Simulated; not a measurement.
# Charge state 0 of O_i (7-fold void) in Li3VO4 (Pmn2_1), part 2 of 2

How does the lattice of Li3VO4 (Pmn2_1) respond to O_i (7-fold void) at charge 0, and which states lie at the filling edge? The model is a cell of 64 host atoms with 1 O put in.

Plane-wave PAW DFT, PBEsol and r2SCAN; relaxation and single points of a defect supercell.

So far. Step 3 (Single point on the relaxed structure): Under PBEsol at the first k-point of a 2×2×2 shifted mesh, the highest filled state is spread over 3 of 65 atoms, and the lowest empty one, 2.84 eV above it, is spread over 2 of 65 atoms.

### 3. Single point on the relaxed structure (continued)

Electrostatic potential energy in the bc plane at fractional x = 0.656, through the centre, with atoms of Li and V and O within 0.45 Å of it. With pseudopotentials it is smooth inside the atoms' cores, unlike the true potential.

Ten even steps from '_' (-31 eV) to '@' (10 eV), each cell a mean:
```
++@@@@@@@@@@@@@@@@@@##**%%@@@@@@@@@@@@##++**%%%%..____
@@@@@@@@@@@@@@%%%%%%@@@@@@@@@@@@@@@@##--..--##%%++::==
@@@@@@@@@@@@%%++==##@@@@@@@@@@@@@@@@##--..==%%@@@@@@@@
@@@@@@@@@@@@##++++##@@@@@@@@@@@@@@@@%%##**%%@@@@@@@@@@
@@@@@@##**%%%%##%%%%@@@@@@%%%%@@@@@@%%%%@@@@@@@@@@@@@@
@@@@**....##@@@@@@@@@@%%##++++**%%==..--%%@@@@@@@@@@@@
%%##++..--%%@@@@@@@@%%**::....::==______**@@@@@@@@@@%%
--::--++%%@@@@@@@@@@%%--..::....==____::%%@@@@@@@@%%##
____..++%%@@@@@@@@@@##--......::##****%%@@@@@@@@@@%%==
____..++%%@@@@@@@@@@%%++::::--**@@@@@@@@@@@@@@@@%%**--
----++%%@@@@@@@@@@@@@@++::--##@@@@@@@@@@@@@@@@##--::==
####%%@@@@@@@@@@@@@@##______##@@@@@@@@@@@@@@@@++....**
@@@@@@@@@@%%****##@@**____..%%@@@@@@@@@@@@@@@@%%**##@@
@@@@@@@@@@**::..++%%%%++==##@@@@@@@@@@@@%%##%%%%@@@@@@
@@@@@@@@%%++..::**%%@@@@@@@@@@@@@@@@@@%%**==++%%@@@@@@
@@@@@@@@@@##****%%@@@@@@@@@@@@@@@@@@@@%%**==++%%@@@@@@
@@@@@@@@@@%%@@@@@@@@@@@@@@@@@@@@@@##%%%%%%##%%@@@@@@@@
++**%%##----##@@@@@@@@@@@@@@@@@@++::==%%@@@@@@@@@@%%**
..::++..____==@@@@@@@@@@@@%%####==..++@@@@@@@@@@##==..
::..--..____**@@@@@@@@@@%%++::::==**%%@@@@@@@@%%++....
....++**++##@@@@@@@@@@%%++..____::##@@@@@@@@@@%%==....
..==%%@@@@@@@@@@@@@@@@%%==..____--##@@@@@@@@@@%%**::..
**%%@@@@@@@@@@@@@@@@##------::--**%%@@@@@@@@@@@@%%==--
==@@@@@@@@@@@@@@@@@@==..==####%%@@@@@@@@@@@@@@@@--____
```
Columns run along b (9.6 Å; values clipped at the 3rd and 97th percentile), rows up along c (9.6 Å). Atoms in or near the plane, at fractional coordinates: Li at (0.26, 0.41), Li at (0.76, 0.92), V at (0.51, 0.09), V at (0.00, 0.17), V at (0.50, 0.67), O at (0.45, 0.49), O at (0.94, 0.98), O at (0.17, 0.20), O at (0.67, 0.71).

### 4. Levels and charges at this geometry, r2SCAN

r2SCAN on the same structure is run to see how far the result rests on the functional, though not on the errors that semilocal functionals share; the sampling changes too, to one point at (¼, ¼, ¼), so differences hold both changes. This run also reports how far each state near the gap is spread.

The sampling is now one point at (¼, ¼, ¼).

File q0.r2scan/input.yaml:

```yaml
crystal:
  checkpoint: "../q0.relax.run"
  host: checkpoint
basis:
  ecutwfc: 500
  xc_grid: 2
hamiltonian:
  xc: r2scan
kpoints:
  mp_grid: { grid: [1, 1, 1], shift: [0.25, 0.25, 0.25] }
scf:
  occupations: { method: fermi_dirac, width: 0.01 }
  max_iter: 60
output:
  forces: true
  eigenvalues: true
  charged_corrections:
    epsilon: [3.25, 3.13, 3.33]
    static_epsilon: [6.65, 6.29, 7.7]
    defect_position: [0.655866, 0.388351, 0.267515]
  eigenstates: { localisation: true }
  populations: true
  band_densities: [{ bands: [v1, v1] }, { bands: [c1, c1] }]
  write_density: true
  write_potential: true
  volumetric_format: npy
checkpoint:
  write: "../q0.r2scan.run"
  compress: false
  write_wavefunctions: false
  write_every: 100000
```

On the command line:

```bash
dft run input.yaml --threads 4 --pin off --max-ram 7536MiB --backend cpu --events-out ev --progress --plain --runs-dir out
```

Run time: 28 s. Hardware: 4 threads of Arm Neoverse V1, shared host; peak memory 1.6 GiB; 1.8 min of CPU time.

Under r2SCAN at one point at (¼, ¼, ¼) the largest force component on this structure is 0.06 eV/Å.

Under r2SCAN at one point at (¼, ¼, ¼), the highest filled state is spread over 3 of 65 atoms, and the lowest empty one, 3.22 eV above it, is spread over 2 of 65 atoms.

Smooth density of the highest filled band in the bc plane at fractional x = 0.656, through the centre, with atoms of Li and V and O within 0.45 Å of it.

Ten steps, logarithmic in the rise over the least value, from '0' (0.000 Å⁻³) to '9' (0.061 Å⁻³), each cell a mean:
```
321000011244311234431112545
210000011233211223321112212
100000001111111111111111100
000000000010000111101000000
000000000000000001111000000
000111000000001013420000000
001111000001112113421000000
000110000001222102431000000
001000000001111101221000000
000000000112211101111000000
000000000123311100000000000
000000000135542110000000010
000000000123553100000000010
000000000001321000100000000
000000001111100011110000000
000000001221111123320000000
011112212443111267520000000
113436523565211489720000001
336789733566311577411100013
556779622555311342111001356
534324312232113311110001466
311111101111123210000001232
111000000111111011221100111
321000101134211123332111334
```
Columns run along b (9.6 Å), rows up along c (9.6 Å). Atoms in or near the plane, at fractional coordinates: Li at (0.26, 0.41), Li at (0.76, 0.92), V at (0.51, 0.09), V at (0.00, 0.17), V at (0.50, 0.67), O at (0.45, 0.49), O at (0.94, 0.98), O at (0.17, 0.20), O at (0.67, 0.71).

### 5. What came out

```
charge                                                                     : 0
total moment                                                               : none, the run has no spin polarisation
energy gained in the first finished relaxation of this state as set up     : 4.40 eV, from the start as set up
largest displacement from the places given at the start (PBEsol)           : 1.26 Å
neighbours of O65 (PBEsol)                                                 : O 1.46, Li 1.85, V 1.92, Li 1.99, O 2.56, O 2.61 Å
highest filled state at the first k-point (PBEsol, 2×2×2 shifted mesh)     : spread over 3 of 65 atoms
lowest empty state at the first k-point (PBEsol, 2×2×2 shifted mesh)       : 2.84 eV above it, spread over 2 of 65 atoms
highest filled state at the first k-point (r2SCAN, one point at (¼, ¼, ¼)) : spread over 3 of 65 atoms
lowest empty state at the first k-point (r2SCAN, one point at (¼, ¼, ¼))   : 3.22 eV above it, spread over 2 of 65 atoms
```

What this shows: At charge 0 the cell relaxes by 4.40 eV from its start (a figure that depends in part on that start) in its first finished relaxation; after the last one (PBEsol) atoms stand up to 1.26 Å from the places given at the start; at the first k-point (PBEsol, 2×2×2 shifted mesh) the highest filled state is spread over 3 of 65 atoms and the lowest empty one lies 2.84 eV above it. The energy fell by 4.395 eV from the randomly displaced start; against the sites as typed, O65 ends farthest off, by 1.26 Å, once the mean shift is taken out. O65 ends 1.27 Å from where it was put, so the defect's name tells the start alone. Limits (PBEsol results): PBEsol makes the gap too small and tends to spread out bound carriers.

[Logs are printed without paths, hosts, clocks, repeated set-up lines and the standing remarks that a program may print on its own settings, such as how far it seeks lower states.]

[Hosts, paths, dates, database ids (printed as entryN), source tags and the programs' standing remarks are cut or masked in the printed files.]

[A defect's name tells the site on which it was built; relaxed atoms can leave that site.]

[For some hosts the program warned that the k-mesh of the response run may be too coarse for force constants and the static dielectric constant; such warnings are not shown here.]
